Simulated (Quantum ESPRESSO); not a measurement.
# AlN (F-43m): what a setting does to the phonons

Which settings are enough for the phonons of AlN (F-43m)?

Program: Quantum ESPRESSO 7.5. Level of theory: DFT LDA, scalar-relativistic, plane waves, PseudoDojo norm-conserving pseudopotentials. Results are calculated unless marked as measured.

## Step 1: The structure

Symmetry: F-43m, No. 216, cubic system. The conventional cell has a = 4.368 Å, b = 4.368 Å, c = 4.368 Å, α = 90.00°, β = 90.00°, γ = 90.00°. Al has 4 N at 1.89 Å nearest. N has 4 Al at 1.89 Å nearest. Farther neighbours and most contacts between anions are not listed.

Coordinates:

```
CELL_PARAMETERS angstrom
-2.18399 0.00000 2.18399
0.00000 2.18399 2.18399
-2.18399 2.18399 0.00000
ATOMIC_POSITIONS crystal
Al 0.00000 0.00000 0.00000
N 0.75000 0.75000 0.75000
```

## Step 2: A first look

Before anything dear is run, a loose run with smearing shows whether this is a metal and how far the cell is from rest.

Contents of probe.in:

```
&control
   calculation = 'scf'
   prefix = 'x'
   outdir = './tmp'
   pseudo_dir = './pseudo'
   tprnfor = .true.
   tstress = .true.
   verbosity = 'high'
/
&system
   ibrav = 2
   celldm(1) = 8.25429937
   nat = 2
   ntyp = 2
   ecutwfc = 92.0
   occupations = 'smearing'
   smearing = 'gaussian'
   degauss = 0.01
/
&electrons
   conv_thr = 1.0d-07
   mixing_beta = 0.7
   electron_maxstep = 100
/
ATOMIC_SPECIES
 Al     26.9815  Al.upf
 N      14.0070  N.upf
ATOMIC_POSITIONS crystal
 Al     0.000000000   0.000000000   0.000000000
 N      0.750000000   0.750000000   0.750000000
K_POINTS automatic
 8 8 8 0 0 0
```

Started as:

```console
$ OMP_NUM_THREADS=1 mpirun -n 4 pw.x -nk 4 -in probe.in > probe.out
```

What it wrote:

```text
[banners, grids, parts of the stress and lines that vanish by symmetry left out]
Program PWSCF v.7.5
     bravais-lattice index     =            2
     lattice parameter (alat)  =       8.2543  a.u.
[...]
kinetic-energy cutoff     =      92.0000  Ry
     charge density cutoff     =     368.0000  Ry
     scf convergence threshold =      1.0E-07
[...]
Exchange-correlation= SLA  PW   NOGX NOGC
                           (   1   4   0   0   0   0   0)
[...]
24 Sym. Ops. (no inversion) found
[...]
(     0          1          0      )
                  (     0          0          1      )
[...]
(  0.0000000  1.0000000  0.0000000 )
                  (  0.0000000  0.0000000  1.0000000 )
[...]
(     1          0         -1      )
                  (     0          0         -1      )
[...]
(  0.0000000  1.0000000  0.0000000 )
[...]
(    -1          0          1      )
                  (    -1          0          0      )
[...]
(  0.0000000  0.0000000  1.0000000 )
                  (  0.0000000 -1.0000000  0.0000000 )
[...]
number of k points=    29  Gaussian smearing, width (Ry)=  0.0100
[...]
End of self-consistent calculation
[...]
the Fermi energy is     9.0383 ev
!    total energy              =     -25.68365539 Ry
[...]
convergence has been achieved in   9 iterations
[...]
atom    1 type  1   force =     0.00000000    0.00000000   -0.00000000
     atom    2 type  2   force =     0.00000000   -0.00000000    0.00000000
[...]
Total force =     0.000000     Total SCF correction =     0.000000
[...]
total   stress  (Ry/bohr**3)                   (kbar)     P=      -48.28
[...]
XML data file, charge density, pseudopotentials, collected wavefunctions

   JOB DONE.
```

Wall time 3 s (4 MPI ranks of Arm Neoverse V1, shared host).

Numbers from this step:

* volume per atom: 10.42 Å³
* pressure: -4.828 GPa
* gap on the k-mesh: 3.258 eV

A gap of 3.3 eV opens on this mesh, so the crystal is taken as an insulator; the start stands at -4.8 GPa.

## Step 3: Relaxation

The relaxation runs at a cutoff a fifth above that of the response, since stress converges more slowly with the basis than frequencies do. Forces and stress are brought to rest with tight thresholds.

Contents of relax.in:

```
&control
   calculation = 'vc-relax'
   prefix = 'x'
   outdir = './tmp'
   pseudo_dir = './pseudo'
   tprnfor = .true.
   tstress = .true.
   forc_conv_thr = 2.0d-05
   etot_conv_thr = 1.0d-07
   nstep = 40
/
&system
   ibrav = 2
   celldm(1) = 8.25429937
   nat = 2
   ntyp = 2
   ecutwfc = 110
   occupations = 'fixed'
   nbnd = 6
/
&electrons
   conv_thr = 1.0d-11
   mixing_beta = 0.7
   electron_maxstep = 100
/
&ions
/
&cell
   press_conv_thr = 0.2
/
ATOMIC_SPECIES
 Al     26.9815  Al.upf
 N      14.0070  N.upf
ATOMIC_POSITIONS crystal
 Al     0.000000000   0.000000000   0.000000000
 N      0.750000000   0.750000000   0.750000000
K_POINTS automatic
 8 8 8 0 0 0
```

Started as:

```console
$ OMP_NUM_THREADS=1 mpirun -n 4 pw.x -nk 4 -in relax.in > relax.out
```

What it wrote:

```text
[banners, grids, parts of the stress and lines that vanish by symmetry left out]
[banner, memory and clock lines left out]
Program PWSCF v.7.5

[...]
kinetic-energy cutoff     =     110.0000  Ry
     charge density cutoff     =     440.0000  Ry
     scf convergence threshold =      1.0E-11
[...]
energy convergence thresh.=      1.0E-07
     force convergence thresh. =      2.0E-05
     press convergence thresh. =      2.0E-01
     Exchange-correlation= SLA  PW   NOGX NOGC
                           (   1   4   0   0   0   0   0)
[...]
24 Sym. Ops. (no inversion) found
[...]
number of k points=    29
[...]
End of self-consistent calculation
[...]
highest occupied, lowest unoccupied level (ev):     6.6468    9.9052
!    total energy              =     -25.68370824 Ry
[...]
convergence has been achieved in  12 iterations
[...]
atom    1 type  1   force =    -0.00000000    0.00000000    0.00000000
     atom    2 type  2   force =     0.00000000    0.00000000    0.00000000
     Total force =     0.000000     Total SCF correction =     0.000000
[...]
total   stress  (Ry/bohr**3)                   (kbar)     P=      -48.38
[...]
number of bfgs steps    =   0
[...]
CELL_PARAMETERS (alat=  8.25429937)
[...]
ATOMIC_POSITIONS (crystal)
Al               0.0000000000       -0.0000000000        0.0000000000
N                0.7500000000        0.7500000000        0.7500000000
[...]
New effective cutoffs (rho, wfc):  445.34  111.81
[...]
End of self-consistent calculation
[...]
highest occupied, lowest unoccupied level (ev):     6.9048   10.1756
!    total energy              =     -25.68426995 Ry
[...]
convergence has been achieved in   9 iterations
[...]
atom    1 type  1   force =    -0.00000000    0.00000000   -0.00000000
     atom    2 type  2   force =     0.00000000   -0.00000000    0.00000000
     Total force =     0.000000     Total SCF correction =     0.000000
[...]
total   stress  (Ry/bohr**3)                   (kbar)     P=        1.35
[...]
number of bfgs steps    =   1
[...]
CELL_PARAMETERS (alat=  8.25429937)
[...]
ATOMIC_POSITIONS (crystal)
Al              -0.0000000000       -0.0000000000        0.0000000000
N                0.7500000000        0.7500000000        0.7500000000
[...]
New effective cutoffs (rho, wfc):  445.14  111.76
[...]
End of self-consistent calculation
[...]
highest occupied, lowest unoccupied level (ev):     6.8978   10.1683
!    total energy              =     -25.68427035 Ry
[...]
convergence has been achieved in   9 iterations
[...]
atom    1 type  1   force =     0.00000000    0.00000000    0.00000000
     atom    2 type  2   force =    -0.00000000   -0.00000000   -0.00000000
     Total force =     0.000000     Total SCF correction =     0.000000
[...]
total   stress  (Ry/bohr**3)                   (kbar)     P=       -0.05
[...]
number of bfgs steps    =   2
[...]
small trust_radius: resetting bfgs history
[...]
CELL_PARAMETERS (alat=  8.25429937)
[...]
ATOMIC_POSITIONS (crystal)
Al              -0.0000000000        0.0000000000        0.0000000000
N                0.7500000000        0.7500000000        0.7500000000
[...]
New effective cutoffs (rho, wfc):  445.15  111.77
[...]
End of self-consistent calculation
[...]
highest occupied, lowest unoccupied level (ev):     6.8980   10.1685
!    total energy              =     -25.68427035 Ry
[...]
convergence has been achieved in   6 iterations
[...]
atom    1 type  1   force =    -0.00000000   -0.00000000   -0.00000000
     atom    2 type  2   force =     0.00000000    0.00000000    0.00000000
     Total force =     0.000000     Total SCF correction =     0.000000
[...]
total   stress  (Ry/bohr**3)                   (kbar)     P=        0.00
[...]
bfgs converged in   4 scf cycles and   3 bfgs steps
[...]
End of BFGS Geometry Optimization
     Final enthalpy           =     -25.6842703519 Ry
     File ./tmp/x.bfgs deleted, as requested
[...]
CELL_PARAMETERS (alat=  8.25429937)
[...]
ATOMIC_POSITIONS (crystal)
Al              -0.0000000000        0.0000000000        0.0000000000
N                0.7500000000        0.7500000000        0.7500000000
[...]
Final scf calculation at the relaxed structure.
[...]
kinetic-energy cutoff     =     110.0000  Ry
     charge density cutoff     =     440.0000  Ry
     scf convergence threshold =      1.0E-13
[...]
press convergence thresh. =      2.0E-01
     Exchange-correlation= SLA  PW   NOGX NOGC
                           (   1   4   0   0   0   0   0)
[...]
24 Sym. Ops. (no inversion) found
[...]
number of k points=    29
[...]
c_bands:  1 eigenvalues not converged
     c_bands:  1 eigenvalues not converged
     c_bands:  1 eigenvalues not converged
[...]
End of self-consistent calculation
[...]
highest occupied, lowest unoccupied level (ev):     6.8980   10.1685
!    total energy              =     -25.68426523 Ry
[...]
convergence has been achieved in  25 iterations
[...]
atom    1 type  1   force =    -0.00000000   -0.00000000   -0.00000000
     atom    2 type  2   force =     0.00000000    0.00000000    0.00000000
     Total force =     0.000000     Total SCF correction =     0.000000
[...]
total   stress  (Ry/bohr**3)                   (kbar)     P=       -0.00
[...]
XML data file, charge density, pseudopotentials, collected wavefunctions
```

It took 16 s on 4 MPI ranks; 64 s of CPU time.

The steps of the relaxation:

| step | energy less that of the first step (eV) | largest force (eV/Å) | pressure (GPa) | volume (Å³) |
| --- | --- | --- | --- | --- |
| 1 | 0.0000 | 0.0000 | -4.84 | 20.83 |
| 2 | -0.0076 | 0.0000 | 0.14 | 20.32 |
| 3 | -0.0076 | 0.0000 | -0.01 | 20.34 |
| 4 | -0.0076 | 0.0000 | 0.00 | 20.34 |
| 5 | -0.0076 | 0.0000 | 0.00 | 20.34 |

| conventional cell, symmetrised | before | after | change |
| --- | --- | --- | --- |
| a (Å) | 4.368 | 4.333 | -0.8 % |
| b (Å) | 4.368 | 4.333 | -0.8 % |
| c (Å) | 4.368 | 4.333 | -0.8 % |
| volume (Å³/atom) | 10.42 | 10.17 | -2.4 % |

The relaxed structure:

```
CELL_PARAMETERS angstrom
-2.16650 0.00000 2.16650
0.00000 2.16650 2.16650
-2.16650 2.16650 0.00000
ATOMIC_POSITIONS crystal
Al 0.00000 0.00000 0.00000
N 0.75000 0.75000 0.75000
```

The last row of the table of steps is pw.x's closing run on a basis chosen anew for the final cell, so its energy can jump.

Numbers from this step:

| Property | Result |
| --- | --- |
| volume per atom | 10.17 Å³ |
| pressure | 0 GPa |
| gap on the k-mesh | 3.271 eV |

The volume changes by -2.4 % from the cell with which this run began.

## Step 4: Self-consistent run for the response

Perturbation theory inherits every error of the wavefunctions, so the threshold is set near the limit of the arithmetic. With a gap, occupations are fixed, which also allows the response to an electric field.

Contents of scf.in:

```
&control
   calculation = 'scf'
   prefix = 'x'
   outdir = './tmp'
   pseudo_dir = './pseudo'
   tprnfor = .true.
   tstress = .true.
/
&system
   ibrav = 2
   celldm(1) = 8.18817556
   nat = 2
   ntyp = 2
   ecutwfc = 92.0
   occupations = 'fixed'
   nbnd = 6
/
&electrons
   conv_thr = 1.0d-12
   mixing_beta = 0.7
   electron_maxstep = 100
/
ATOMIC_SPECIES
 Al     26.9815  Al.upf
 N      14.0070  N.upf
ATOMIC_POSITIONS crystal
 Al     0.000000000   0.000000000   0.000000000
 N      0.750000000   0.750000000   0.750000000
K_POINTS automatic
 8 8 8 0 0 0
```

Started as:

```console
$ OMP_NUM_THREADS=1 mpirun -n 4 pw.x -nk 4 -in scf.in > scf.out
```

What it wrote:

```text
[banners, grids, parts of the stress and lines that vanish by symmetry left out]
[banner, memory and clock lines left out]
Program PWSCF v.7.5

[...]
kinetic-energy cutoff     =      92.0000  Ry
     charge density cutoff     =     368.0000  Ry
     scf convergence threshold =      1.0E-12
[...]
Exchange-correlation= SLA  PW   NOGX NOGC
                           (   1   4   0   0   0   0   0)
[...]
24 Sym. Ops. (no inversion) found
[...]
number of k points=    29
[...]
End of self-consistent calculation
[...]
highest occupied, lowest unoccupied level (ev):     6.8981   10.1686
!    total energy              =     -25.68421127 Ry
[...]
convergence has been achieved in  15 iterations
[...]
atom    1 type  1   force =     0.00000000    0.00000000    0.00000000
     atom    2 type  2   force =     0.00000000    0.00000000    0.00000000
     Total force =     0.000000     Total SCF correction =     0.000000
[...]
total   stress  (Ry/bohr**3)                   (kbar)     P=        0.17
[...]
XML data file, charge density, pseudopotentials, collected wavefunctions
```

Run time: 3.8 s. Hardware: 4 MPI ranks.

Numbers from this step:

| Quantity | Value |
| --- | --- |
| pressure | 0.017 GPa |
| gap on the k-mesh | 3.270 eV |

The cell stands at 0.017 GPa, close enough for phonons.

[end of part 1 of 4]

[Host names and launcher messages were left out of these logs when they were recorded.]

[Logs are printed without paths, hosts, clocks, repeated set-up lines and the standing remarks that a program may print on its own settings, such as how far it seeks lower states.]

[Hosts, paths, dates, database ids (printed as entryN), source tags and the programs' standing remarks are cut or masked in the printed files.]
